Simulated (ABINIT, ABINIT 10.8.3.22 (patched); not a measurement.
# GaN (F-43m): changed settings of a GW run in ABINIT

A base run on GaN (F-43m), then changed inputs.

Calculated with ABINIT 10.8.3.22 (patched build); PBE and many-body steps on it, plane waves.

## (1) The structure

Symmetry: F-43m, No. 216, cubic system. The conventional cell has a = 4.507 Å, b = 4.507 Å, c = 4.507 Å, α = 90.00°, β = 90.00°, γ = 90.00°. Nearest to Ga lie 4 N at 1.95 Å. N has 4 Ga at 1.95 Å nearest. Farther neighbours and most contacts between anions are not listed.

The cell and positions are those that the Materials Project relaxed with its own functionals (PBE, PBE+U or r2SCAN), kept fixed. This is not the form that GaN usually takes at ambient conditions.

## (2) Screening, 4×4×4 mesh, 23 bands, screening to 108.8 eV

This step: ABINIT 10.8.3.22 (patched build); RPA screening on PBE, plane waves, norm-conserving pseudopotentials.

The RPA dielectric matrix is built and inverted for each q.

The input, run.abi:

```
acell 3*1.0 Angstrom
rprim 
  0.000000000000 2.253500607500 2.253500607500
  2.253500607500 0.000000000000 2.253500607500
  2.253500607500 2.253500607500 0.000000000000
ntypat 2
znucl 31 7
natom 2
typat 1 2
xred 
  0.000000000000 0.000000000000 0.000000000000
  0.750000000000 0.750000000000 0.750000000000
pp_dirpath "pseudos"
pseudos "Ga.upf, N.upf"
ecut 36
ngkpt 4 4 4
nshiftk 1
shiftk 0 0 0
kptopt 1
chksymbreak 0
istwfk *1
occopt 1
irdwfk 1
optdriver 3
nband 23
ecuteps 4
inclvkb 2
awtr 1
symchi 1
indata_prefix "in"
outdata_prefix "out"
tmpdata_prefix "tmp"
```

Command:

```
> abinit run.abi > log
```

The program printed:

```text
.Version 10.8.3.22 of ABINIT. v10.8.2 released Aug 2026.

 Symmetries : space group F-4 3 m (#216); Bravais cF (face-center cubic)
[... echo of the input left out ...]
== DATASET  1 ==================================================================
-   mpi_nproc: 1, omp_nthreads: -1 (-1 if OMP is not activated)

--- !DatasetInfo
iteration_state: {dtset: 1, }
dimensions: {natom: 2, nkpt: 8, mband: 23, nsppol: 1, nspinor: 1, nspden: 1, mpw: 1639, }
cutoff_energies: {ecut:  36.0, pawecutdg:  -1.0, }
electrons: {nelect:   1.80000000E+01, charge:   0.00000000E+00, occopt:   1.00000000E+00, tsmear:   1.00000000E-02, }

 SCREENING: Calculation of the susceptibility and dielectric matrices

 Based on a program developped by R.W. Godby, V. Olevano, G. Onida, and L. Reining.
 Incorporated in ABINIT by V. Olevano, G.-M. Rignanese, and M. Torrent.
.Using double precision arithmetic ; gwpc =  8

[... cell and pseudopotentials left out ...]
--------------------------------------------------------------------------------

 ==== K-mesh for the wavefunctions ====
 Number of points in the irreducible wedge :     8
[... list of points left out ...]
 Together with 24 symmetry operations and time-reversal symmetry
 yields    64 points in the full Brillouin Zone.

 ==== Q-mesh for the screening function ====
 Number of points in the irreducible wedge :     8
[... list of points left out ...]
 Together with 24 symmetry operations and time-reversal symmetry
 yields    64 points in the full Brillouin Zone.

 setmesh: FFT mesh size selected  =    24x   24x   24
          total number of points  =        13824

 vcoul_init : cutoff-mode = AUXILIARY_FUNCTION
 q-points for optical limit:   1
     1)      0.000010    0.000020    0.000030

- screening: taking advantage of time-reversal symmetry
- Maximum band index for partially occupied states nbvw = 9
- Remaining bands to be divided among processors   nbcw = 14
- Number of bands treated by each node ~14

 Number of electrons calculated from density =   18.0000; Expected =   18.0000
 average of density, n =  0.116539
 r_s =    1.2700
 omega_plasma =   32.9300 [eV]

 calculating chi0 at frequencies [eV] :
  1    0.000000E+00    0.000000E+00
  2    0.000000E+00    3.293002E+01

--------------------------------------------------------------------------------
  q-point number  1        q = ( 0.000000, 0.000000, 0.000000) [r.l.u.]
--------------------------------------------------------------------------------
[... chi0 elements left out ...]
 For q-point:  0.000010 0.000020 0.000030
  dielectric constant =   9.3069
  dielectric constant without local fields =   9.8613

  Average fulfillment of the sum rule on Im[epsilon] for q-point    1 :     21.25  [%]
[... wings left out ...]
  q-point number  2        q = ( 0.250000, 0.000000, 0.000000) [r.l.u.]
--------------------------------------------------------------------------------
[... chi0 elements left out ...]
  Average fulfillment of the sum rule on Im[epsilon] for q-point    2 :     41.52  [%]

 [... 6 further q-points ...]
```

Wall time 5.3 s (1 MPI rank of Arm Neoverse V2, shared host); peak memory 0.12 GiB.

Numbers from this step:

| Quantity | Value |
| --- | --- |
| ε∞ with local fields, on this mesh, along the program's q direction | 9.307 |
| the same without local fields | 9.861 |
| plasma frequency | 32.93 eV |
| plane waves in the screening matrix | 59 |

Local fields lower ε∞ by 6 %. On a Γ-centred mesh this coarse the value itself is usually too large, while a short band sum pulls it down.

## (3) Base

The self-energy is evaluated for the states that the input lists, and the levels follow from it, in one-shot runs by the linearised quasiparticle equation.

This step: G0W0 on PBE, plane waves, norm-conserving pseudopotentials.

run.abi, as its differences from that of step 2:

```diff
@@ -23,8 +23,15 @@
 irdwfk 1
-optdriver 3
+optdriver 4
 nband 23
+gwcalctyp 0
+ecutsigx 36
+symsigma 1
+nkptgw 1
+kptgw 
+  0.0000000000 0.0000000000 0.0000000000
+bdgw 
+  7 13
 ecuteps 4
-inclvkb 2
-awtr 1
-symchi 1
+irdscr 1
+ppmodel 1
 indata_prefix "in"
```

Command:

```
> abinit run.abi > log
```

The program printed:

```text
.Version 10.8.3.22 of ABINIT. v10.8.2 released Aug 2026.

 Symmetries : space group F-4 3 m (#216); Bravais cF (face-center cubic)
[... echo of the input left out ...]
== DATASET  1 ==================================================================
-   mpi_nproc: 1, omp_nthreads: -1 (-1 if OMP is not activated)

--- !DatasetInfo
iteration_state: {dtset: 1, }
dimensions: {natom: 2, nkpt: 8, mband: 23, nsppol: 1, nspinor: 1, nspden: 1, mpw: 1639, }
cutoff_energies: {ecut:  36.0, pawecutdg:  -1.0, }
electrons: {nelect:   1.80000000E+01, charge:   0.00000000E+00, occopt:   1.00000000E+00, tsmear:   1.00000000E-02, }

 SIGMA: Calculation of the GW corrections

 Based on a program developped by R.W. Godby, V. Olevano, G. Onida, and L. Reining.
 Incorporated in ABINIT by V. Olevano, G.-M. Rignanese, and M. Torrent.
.Using double precision arithmetic ; gwpc =  8

[... cell and pseudopotentials left out ...]
--------------------------------------------------------------------------------

 ==== K-mesh for the wavefunctions ====
 Number of points in the irreducible wedge :     8
[... list of points left out ...]
 Together with 24 symmetry operations and time-reversal symmetry
 yields    64 points in the full Brillouin Zone.

 ==== Q-mesh for screening function ====
 Number of points in the irreducible wedge :     8
[... list of points left out ...]
 Together with 24 symmetry operations and time-reversal symmetry
 yields    64 points in the full Brillouin Zone.

 vcoul_init : cutoff-mode = AUXILIARY_FUNCTION
 q-points for optical limit:   1
     1)      0.000010    0.000020    0.000030
 setmesh: FFT mesh size selected  =    36x   36x   36
          total number of points  =        46656

 Number of electrons calculated from density =   18.0000; Expected =   18.0000
 average of density, n =  0.116539
 r_s =    1.2700
 omega_plasma =   32.9300 [eV]

 === KS Band Gaps ===
  >>>> For spin  1
   Minimum direct gap =   1.7587 [eV], located at k-point      :   0.0000  0.0000  0.0000
   Fundamental gap    =   1.7587 [eV], Top of valence bands at :   0.0000  0.0000  0.0000
                                       Bottom of conduction at :   0.0000  0.0000  0.0000
 SIGMA fundamental parameters:
 PLASMON POLE MODEL  1
 number of plane-waves for SigmaX                 1639
 number of plane-waves for SigmaC and W             59
 number of plane-waves for wavefunctions          1639
 number of bands                                    23
 number of independent spin polarizations            1
 number of spinorial components                      1
 number of k-points in IBZ                           8
 number of q-points in IBZ                           8
 number of symmetry operations                      24
 number of k-points in BZ                           64
 number of q-points in BZ                           64
 number of frequencies for dSigma/dE                 9
 frequency step for dSigma/dE [eV]                0.25
 number of omega for Sigma on real axis              0
 max omega for Sigma on real axis  [eV]           0.00
 zcut for avoiding poles [eV]                     0.10

 EPSILON^-1 parameters (SCR file):
 dimension of the eps^-1 matrix on file             59
 dimension of the eps^-1 matrix used                59
 number of plane-waves for wavefunctions          1639
 number of bands                                    23
 number of q-points in IBZ                           8
 number of frequencies                               2
 number of real frequencies                          1
 number of imag frequencies                          1

 matrix elements of self-energy operator (all in [eV])

 Perturbative Calculation

--- !SelfEnergy_ee
iteration_state: {dtset: 1, }
kpoint     : [   0.000,    0.000,    0.000, ]
spin       : 1
KS_gap     :    1.759
QP_gap     :    1.929
Delta_QP_KS:    0.170
data: !SigmaeeData |
     Band     E0 <VxcDFT>   SigX SigC(E0)      Z dSigC/dE  Sig(E)    E-E0       E
        7   5.322 -18.371 -21.390   3.835   0.792  -0.262 -17.725   0.647   5.969
        8   5.322 -18.371 -21.390   3.835   0.792  -0.262 -17.725   0.647   5.969
        9   5.322 -18.371 -21.390   3.835   0.792  -0.262 -17.725   0.647   5.969
       10   7.081 -13.883  -9.640  -3.242   0.816  -0.225 -13.067   0.817   7.897
       11  15.678 -12.123  -7.129  -4.025   0.830  -0.204 -11.318   0.805  16.483
       12  15.678 -12.123  -7.129  -4.025   0.830  -0.204 -11.318   0.805  16.483
       13  15.678 -12.123  -7.129  -4.025   0.830  -0.204 -11.318   0.805  16.483

== END DATASET(S) ==============================================================
================================================================================

 -outvars: echo values of variables after computation  --------
           etotal      0.0000000000E+00
            nband          23
             nkpt           8
          spgroup         216
 [... the other variables as echoed above ...]

 Calculation completed.
```

It took 2.2 s on 1 MPI rank; peak memory 0.13 GiB.

This step gave:

| Item | Value |
| --- | --- |
| G0W0 gap on the points computed | 1.928 eV |
| starting gap on the mesh | 1.759 eV |
| k of the valence top | 0, 0, 0 |
| k of the conduction bottom | 0, 0, 0 |
| Z at the valence top | 0.792 |
| Z at the conduction bottom | 0.816 |
| least direct G0W0 gap on the computed points | 1.928 eV |

The gap on the mesh goes from 1.76 eV to 1.93 eV, a correction of +0.17 eV.

## (4) Smaller part of the screening matrix

run.abi, as its differences from that of step 3:

```diff
@@ -33,3 +33,3 @@
   7 13
-ecuteps 4
+ecuteps 2
 irdscr 1
```

Command:

```
> abinit run.abi > log
```

The program printed:

```text
.Version 10.8.3.22 of ABINIT. v10.8.2 released Aug 2026.

 Symmetries : space group F-4 3 m (#216); Bravais cF (face-center cubic)
[... echo of the input left out ...]
== DATASET  1 ==================================================================
-   mpi_nproc: 1, omp_nthreads: -1 (-1 if OMP is not activated)

--- !DatasetInfo
iteration_state: {dtset: 1, }
dimensions: {natom: 2, nkpt: 8, mband: 23, nsppol: 1, nspinor: 1, nspden: 1, mpw: 1639, }
cutoff_energies: {ecut:  36.0, pawecutdg:  -1.0, }
electrons: {nelect:   1.80000000E+01, charge:   0.00000000E+00, occopt:   1.00000000E+00, tsmear:   1.00000000E-02, }

 SIGMA: Calculation of the GW corrections

 Based on a program developped by R.W. Godby, V. Olevano, G. Onida, and L. Reining.
 Incorporated in ABINIT by V. Olevano, G.-M. Rignanese, and M. Torrent.
.Using double precision arithmetic ; gwpc =  8

[... cell and pseudopotentials left out ...]
--------------------------------------------------------------------------------

 ==== K-mesh for the wavefunctions ====
 Number of points in the irreducible wedge :     8
[... list of points left out ...]
 Together with 24 symmetry operations and time-reversal symmetry
 yields    64 points in the full Brillouin Zone.

 ==== Q-mesh for screening function ====
 Number of points in the irreducible wedge :     8
[... list of points left out ...]
 Together with 24 symmetry operations and time-reversal symmetry
 yields    64 points in the full Brillouin Zone.

 vcoul_init : cutoff-mode = AUXILIARY_FUNCTION
 q-points for optical limit:   1
     1)      0.000010    0.000020    0.000030
 setmesh: FFT mesh size selected  =    36x   36x   36
          total number of points  =        46656

 Number of electrons calculated from density =   18.0000; Expected =   18.0000
[...]
number of q-points in BZ                           64
 number of frequencies for dSigma/dE                 9
 frequency step for dSigma/dE [eV]                0.25
 number of omega for Sigma on real axis              0
 max omega for Sigma on real axis  [eV]           0.00
 zcut for avoiding poles [eV]                     0.10

 EPSILON^-1 parameters (SCR file):
 dimension of the eps^-1 matrix on file             59
 dimension of the eps^-1 matrix used                15
 number of plane-waves for wavefunctions          1639
 number of bands                                    23
 number of q-points in IBZ                           8
 number of frequencies                               2
 number of real frequencies                          1
 number of imag frequencies                          1

 matrix elements of self-energy operator (all in [eV])

 Perturbative Calculation

--- !SelfEnergy_ee
iteration_state: {dtset: 1, }
kpoint     : [   0.000,    0.000,    0.000, ]
spin       : 1
KS_gap     :    1.759
QP_gap     :    1.756
Delta_QP_KS:   -0.002
data: !SigmaeeData |
     Band     E0 <VxcDFT>   SigX SigC(E0)      Z dSigC/dE  Sig(E)    E-E0       E
        7   5.322 -18.371 -21.390   3.723   0.813  -0.231 -17.800   0.572   5.894
        8   5.322 -18.371 -21.390   3.723   0.813  -0.231 -17.800   0.572   5.894
        9   5.322 -18.371 -21.390   3.723   0.813  -0.231 -17.800   0.572   5.894
       10   7.081 -13.883  -9.640  -3.558   0.831  -0.203 -13.314   0.569   7.650
       11  15.678 -12.123  -7.129  -4.026   0.835  -0.198 -11.314   0.809  16.487
       12  15.678 -12.123  -7.129  -4.026   0.835  -0.198 -11.314   0.809  16.487
       13  15.678 -12.123  -7.129  -4.026   0.835  -0.198 -11.314   0.809  16.487

== END DATASET(S) ==============================================================
================================================================================

 -outvars: echo values of variables after computation  --------
           etotal      0.0000000000E+00
            nband          23
             nkpt           8
          spgroup         216
 [... the other variables as echoed above ...]

 Calculation completed.
```

The job ended after 2 s (1 MPI rank; peak memory 0.13 GiB).

Numbers from this step:

| Property | Result |
| --- | --- |
| G0W0 gap on the points computed | 1.756 eV |
| starting gap on the mesh | 1.759 eV |
| k of the valence top | 0, 0, 0 |
| k of the conduction bottom | 0, 0, 0 |
| Z at the valence top | 0.813 |
| Z at the conduction bottom | 0.831 |
| least direct G0W0 gap on the computed points | 1.756 eV |

## (5) Broadening of the poles

run.abi, as its differences from that of step 4:

```diff
@@ -33,5 +33,6 @@
   7 13
-ecuteps 2
+ecuteps 4
 irdscr 1
 ppmodel 1
+zcut 0.01 eV
 indata_prefix "in"
```

Command:

```
> abinit run.abi > log
```

The program printed:

```text
.Version 10.8.3.22 of ABINIT. v10.8.2 released Aug 2026.

 Symmetries : space group F-4 3 m (#216); Bravais cF (face-center cubic)
[... echo of the input left out ...]
== DATASET  1 ==================================================================
-   mpi_nproc: 1, omp_nthreads: -1 (-1 if OMP is not activated)

--- !DatasetInfo
iteration_state: {dtset: 1, }
dimensions: {natom: 2, nkpt: 8, mband: 23, nsppol: 1, nspinor: 1, nspden: 1, mpw: 1639, }
cutoff_energies: {ecut:  36.0, pawecutdg:  -1.0, }
[...]
11  15.678 -12.123  -7.129  -4.025   0.830  -0.204 -11.318   0.805  16.483
       12  15.678 -12.123  -7.129  -4.025   0.830  -0.204 -11.318   0.805  16.483
       13  15.678 -12.123  -7.129  -4.025   0.830  -0.204 -11.318   0.805  16.483

== END DATASET(S) ==============================================================
================================================================================

 -outvars: echo values of variables after computation  --------
           etotal      0.0000000000E+00
            nband          23
             nkpt           8
          spgroup         216
 [... the other variables as echoed above ...]

 Calculation completed.
```

Run time: 2.2 s. Hardware: 1 MPI rank; peak memory 0.13 GiB.

Numbers from this step:

```yaml
g0w0_gap_on_the_points_computed: 1.928 eV
starting_gap_on_the_mesh: 1.759 eV
k_of_the_valence_top: 0, 0, 0
k_of_the_conduction_bottom: 0, 0, 0
least_direct_g0w0_gap_on_the_computed_points: 1.928 eV
```

Against G0W0 in ABINIT (4×4×4 mesh, 23 bands, screening to 108.8 eV, Godby-Needs plasmon pole), the gap moves by +0.000 eV.

## (6) Exchange cutoff

run.abi, as its differences from that of step 5:

```diff
@@ -26,3 +26,3 @@
 gwcalctyp 0
-ecutsigx 36
+ecutsigx 10.8
 symsigma 1
@@ -36,3 +36,2 @@
 ppmodel 1
-zcut 0.01 eV
 indata_prefix "in"
```

Command:

```
> abinit run.abi > log
```

The program printed:

```text
.Version 10.8.3.22 of ABINIT. v10.8.2 released Aug 2026.

 Symmetries : space group F-4 3 m (#216); Bravais cF (face-center cubic)
[... echo of the input left out ...]
== DATASET  1 ==================================================================
-   mpi_nproc: 1, omp_nthreads: -1 (-1 if OMP is not activated)

--- !DatasetInfo
iteration_state: {dtset: 1, }
dimensions: {natom: 2, nkpt: 8, mband: 23, nsppol: 1, nspinor: 1, nspden: 1, mpw: 1639, }
cutoff_energies: {ecut:  36.0, pawecutdg:  -1.0, }
electrons: {nelect:   1.80000000E+01, charge:   0.00000000E+00, occopt:   1.00000000E+00, tsmear:   1.00000000E-02, }

 SIGMA: Calculation of the GW corrections

 Based on a program developped by R.W. Godby, V. Olevano, G. Onida, and L. Reining.
 Incorporated in ABINIT by V. Olevano, G.-M. Rignanese, and M. Torrent.
.Using double precision arithmetic ; gwpc =  8

[... cell and pseudopotentials left out ...]
--------------------------------------------------------------------------------

 ==== K-mesh for the wavefunctions ====
 Number of points in the irreducible wedge :     8
[... list of points left out ...]
 Together with 24 symmetry operations and time-reversal symmetry
 yields    64 points in the full Brillouin Zone.

 ==== Q-mesh for screening function ====
 Number of points in the irreducible wedge :     8
[... list of points left out ...]
 Together with 24 symmetry operations and time-reversal symmetry
 yields    64 points in the full Brillouin Zone.

 vcoul_init : cutoff-mode = AUXILIARY_FUNCTION
 q-points for optical limit:   1
     1)      0.000010    0.000020    0.000030
 setmesh: FFT mesh size selected  =    25x   25x   25
          total number of points  =        15625

 Number of electrons calculated from density =   18.0000; Expected =   18.0000
[...]
number of q-points in BZ                           64
 number of frequencies for dSigma/dE                 9
 frequency step for dSigma/dE [eV]                0.25
 number of omega for Sigma on real axis              0
 max omega for Sigma on real axis  [eV]           0.00
 zcut for avoiding poles [eV]                     0.10

 EPSILON^-1 parameters (SCR file):
 dimension of the eps^-1 matrix on file             59
 dimension of the eps^-1 matrix used                59
 number of plane-waves for wavefunctions          1639
 number of bands                                    23
 number of q-points in IBZ                           8
 number of frequencies                               2
 number of real frequencies                          1
 number of imag frequencies                          1

 matrix elements of self-energy operator (all in [eV])

 Perturbative Calculation

--- !SelfEnergy_ee
iteration_state: {dtset: 1, }
kpoint     : [   0.000,    0.000,    0.000, ]
spin       : 1
KS_gap     :    1.759
QP_gap     :    1.667
Delta_QP_KS:   -0.091
data: !SigmaeeData |
     Band     E0 <VxcDFT>   SigX SigC(E0)      Z dSigC/dE  Sig(E)    E-E0       E
        7   5.322 -18.371 -21.015   3.835   0.792  -0.262 -17.427   0.944   6.266
        8   5.322 -18.371 -21.015   3.835   0.792  -0.262 -17.427   0.944   6.266
        9   5.322 -18.371 -21.015   3.835   0.792  -0.262 -17.427   0.944   6.266
       10   7.081 -13.883  -9.596  -3.242   0.816  -0.225 -13.031   0.853   7.933
       11  15.678 -12.123  -7.035  -4.025   0.830  -0.204 -11.240   0.883  16.561
       12  15.678 -12.123  -7.035  -4.025   0.830  -0.204 -11.240   0.883  16.561
       13  15.678 -12.123  -7.035  -4.025   0.830  -0.204 -11.240   0.883  16.561

== END DATASET(S) ==============================================================
================================================================================

 -outvars: echo values of variables after computation  --------
           etotal      0.0000000000E+00
            nband          23
             nkpt           8
          spgroup         216
 [... the other variables as echoed above ...]

 Calculation completed.
```

It took 2 s on 1 MPI rank; peak memory 0.11 GiB.

This step gave:

```yaml
g0w0_gap_on_the_points_computed: 1.667 eV
starting_gap_on_the_mesh: 1.759 eV
k_of_the_valence_top: 0, 0, 0
k_of_the_conduction_bottom: 0, 0, 0
z_at_the_valence_top: 0.792
z_at_the_conduction_bottom: 0.816
least_direct_g0w0_gap_on_the_computed_points: 1.667 eV
```

(Part 1 of 2 ends here.)

[Paths, hosts, dates, memory and timing lines, banners, echoed tables and standing remarks are left out of the program output.]

[Logs are printed without paths, hosts, clocks, repeated set-up lines and the standing remarks that a program may print on its own settings, such as how far it seeks lower states.]

[Runs of the session that timed out or met a known fault of the program may be left out.]

[Hosts, paths, dates, database ids (printed as entryN), source tags and the programs' standing remarks are cut or masked in the printed files.]

[G0W0 gaps are taken among the corrected bands and points alone; a level outside them can change the order at an edge.]

[Where the unnamed code stands beside ABINIT at settings called matched, ABINIT's density can come from a denser mesh and the files from another edition; pairs whose starting gaps differed by over 0.03 eV were left out, so agreement reads better than it is.]
